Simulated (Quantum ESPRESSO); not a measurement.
The O K edge of atom 2 in LiLuO2 (R-3m), with 3 Lu at 2.22 Å and 3 Li at 2.32 Å (distorted octahedral, site symmetry 3m), was computed in 2 ways: full core hole (charged cell) and no core hole. Program and functional: Quantum ESPRESSO XSpectra, LDA, without spin-orbit coupling, Lorentzian half width 0.3 eV up to 4 eV, rising linearly to 2.5 eV at 25 eV; cells of 4 and 16 atoms (the run without a hole in the smaller).

Each run is counted from its own lowest empty level or Fermi level and scaled to a mean of 1 over its first 20 eV. (XSpectra's own axis starts at xe0, in the gap; it has been shifted.)

| E (eV) | run 1 | run 2 |
| --- | --- | --- |
| -2.0 | 0.05 | 0.06 |
| -1.5 | 0.06 | 0.09 |
| -1.0 | 0.09 | 0.12 |
| -0.5 | 0.14 | 0.21 |
| 0.0 | 0.30 | 0.51 |
| 0.5 | 0.72 | 1.33 |
| 1.0 | 1.05 | 1.65 |
| 1.5 | 1.14 | 1.64 |
| 2.0 | 1.30 | 1.73 |
| 2.5 | 1.69 | 2.15 |
| 3.0 | 1.88 | 1.92 |
| 3.5 | 1.52 | 1.33 |
| 4.0 | 1.19 | 1.07 |
| 4.5 | 1.04 | 1.04 |
| 5.0 | 0.97 | 1.13 |
| 5.5 | 1.03 | 1.40 |
| 6.0 | 1.26 | 1.73 |
| 6.5 | 1.53 | 1.88 |
| 7.0 | 1.74 | 1.82 |
| 7.5 | 1.82 | 1.60 |
| 8.0 | 1.83 | 1.39 |
| 8.5 | 1.83 | 1.26 |
| 9.0 | 1.74 | 1.13 |
| 9.5 | 1.54 | 0.98 |
| 10.0 | 1.29 | 0.84 |
| 10.5 | 1.07 | 0.72 |
| 11.0 | 0.91 | 0.63 |
| 11.5 | 0.79 | 0.57 |
| 12.0 | 0.70 | 0.52 |
| 12.5 | 0.63 | 0.49 |
| 13.0 | 0.58 | 0.47 |
| 13.5 | 0.56 | 0.47 |
| 14.0 | 0.54 | 0.47 |
| 14.5 | 0.53 | 0.47 |
| 15.0 | 0.51 | 0.48 |
| 15.5 | 0.50 | 0.48 |
| 16.0 | 0.49 | 0.49 |
| 16.5 | 0.49 | 0.51 |
| 17.0 | 0.49 | 0.52 |
| 17.5 | 0.50 | 0.55 |
| 18.0 | 0.51 | 0.58 |
| 18.5 | 0.53 | 0.61 |
| 19.0 | 0.55 | 0.65 |
| 19.5 | 0.57 | 0.69 |
| 20.0 | 0.60 | 0.73 |
| 20.5 | 0.63 | 0.76 |
| 21.0 | 0.65 | 0.80 |
| 21.5 | 0.68 | 0.83 |
| 22.0 | 0.70 | 0.85 |
| 22.5 | 0.72 | 0.88 |
| 23.0 | 0.74 | 0.90 |
| 23.5 | 0.77 | 0.91 |
| 24.0 | 0.80 | 0.93 |
| 24.5 | 0.83 | 0.94 |
| 25.0 | 0.85 | 0.94 |
| 25.5 | 0.87 | 0.92 |
| 26.0 | 0.88 | 0.89 |
| 26.5 | 0.86 | 0.85 |
| 27.0 | 0.84 | 0.81 |
| 27.5 | 0.80 | 0.76 |
| 28.0 | 0.76 | 0.71 |
| 28.5 | 0.72 | 0.67 |
| 29.0 | 0.69 | 0.64 |
| 29.5 | 0.65 | 0.61 |
| 30.0 | 0.62 | 0.58 |
| 30.5 | 0.59 | 0.56 |
| 31.0 | 0.56 | 0.54 |
| 31.5 | 0.54 | 0.53 |
| 32.0 | 0.53 | 0.52 |

Which run is which?

Run 1: no core hole (area from −2 to 6 eV 7.4, main maxima 2.9 eV (1.89) and 8.3 eV (1.83)). Run 2: full core hole (charged cell) (area from −2 to 6 eV 9.1, main maxima 0.9 eV (1.72), 2.6 eV (2.19) and 6.6 eV (1.88)). With each curve scaled to its own mean, the area from −2 to 6 eV with the hole is 9.1 against 7.4, and the centre of weight from −1 to 20 eV moves by -0.6 eV: the hole pulls the absorber's empty states down.

Measured cost of this study's runs, whether or not they are used above (LDA, LiLuO2, cutoff 50 Ry), on shared hosts:

| program | run | atoms | k-mesh | core hole | hardware | wall time |
| --- | --- | --- | --- | --- | --- | --- |
| Quantum ESPRESSO's pw.x | SCF | 4 | 10×10×10 | – | 4 MPI ranks of AMD EPYC 9R45 (Zen 5) | 51 s |
| Quantum ESPRESSO's xspectra.x | a stored spectrum broadened anew | 4 | 8×8×8 | – | 1 thread of AMD EPYC 9R45 (Zen 5) | 8.2 s |
| Quantum ESPRESSO's pw.x | SCF | 16 | 4×4×4 | FCH | 4 MPI ranks of AMD EPYC 9R45 (Zen 5) | 89 s |
| Quantum ESPRESSO's xspectra.x | a stored spectrum broadened anew | 16 | 4×4×4 | FCH | 1 thread of AMD EPYC 9R45 (Zen 5) | 2.2 s |

Each time is that of one step. Some steps read the files of earlier runs, which need not all be listed here.

[Hosts, paths, dates, database ids (printed as entryN), source tags and the programs' standing remarks are cut or masked in the printed files.]

[Lists of maxima count a maximum above −3 eV only where it reaches 4 % of the highest in the window and stands out from its surroundings by 2 % of it (1.5 % where it reaches 55 %); shoulders and weaker maxima are passed over, and of the rest the first, up to two pre-edge ones and the few strongest are named.]

[This study's Quantum ESPRESSO runs used version 7.5.]
